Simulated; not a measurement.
## BP (F-43m): free strain along [111] against strain, fitted and tested on a withheld row

System: BP (F-43m), 1 B and 1 P in the cell. From the study “BP (F-43m) under biaxial strain in the (111) plane”.

Method: DFT PBE, scalar-relativistic, plane waves, PAW; PAW set soft_1. Settings shared by all rows: cutoff 420 eV. Only the zone centre was solved, so an instability at another wavevector cannot show here.

Stress is positive in compression; energies are extrapolated to zero smearing, and E0 is that at rest; the axis is the normal of the plane; the edges not held and the atoms are relaxed in each cell.

Results; the value marked ? is withheld:

```csv
strain (%),free strain along [111] (%)
-4,0.849
-3,0.621
-2,0.405
-1,0.198
0,0.000
1,?
2,-0.360
3,-0.528
4,-0.688
```

Q: Choose a law, fit it, and give the withheld free strain along [111] (strain = 1 %).

**Law.** A free edge answers a strain in proportion at first, so a cubic holds the ratio and its change. In symbols, y = c0 + c1 x + c2 x² + c3 x³, both in %, with free strain along [111] in %.

**Fit.** Least squares on 8 rows gives c0 = 0.0018222, c1 = -0.19089, c2 = 0.0049399 and c3 = -7.5888e-5.

```csv
strain (%),computed,fit,computed − fit
-4,0.849,0.8493,-0.0003
-3,0.621,0.6210,0.0000
-2,0.405,0.4040,0.0010
-1,0.198,0.1977,0.0003
0,0.000,0.0018,-0.0018
2,-0.360,-0.3608,0.0008
3,-0.528,-0.5284,0.0004
4,-0.688,-0.6876,-0.0004
```

At zero strain the ratio is −c1 = 0.191, the biaxial relaxation ratio of this plane.

**Prediction.** At strain = 1 % the law predicts -0.1842 %. The computed value is -0.183 %, 0.0012 above the prediction (0.7 % of it). The row lies between fitted rows, so this is an interpolation. The miss is 1.4 times the rms residual of the fit, 0.0008.

Wall times in the study that this comes from, which may hold more runs than are used here (PBE, BP, 2 atoms, cutoff 420 eV), all on 4 threads of Arm Neoverse V2, shared host:

| run | k-mesh | runs | wall time |
| --- | --- | --- | --- |
| cell relaxation | 10×10×10 | 1 | 1.5 s |
| cell relaxation | 12×12×12 | 9 | 1.2 to 6 s each |
| DFPT phonons | 12×12×12 | 9 | 9.9 to 14 s each |

[Logs are printed without paths, hosts, clocks, repeated set-up lines and the standing remarks that a program may print on its own settings, such as how far it seeks lower states.]

[Hosts, paths, dates, database ids (printed as entryN), source tags and the programs' standing remarks are cut or masked in the printed files.]
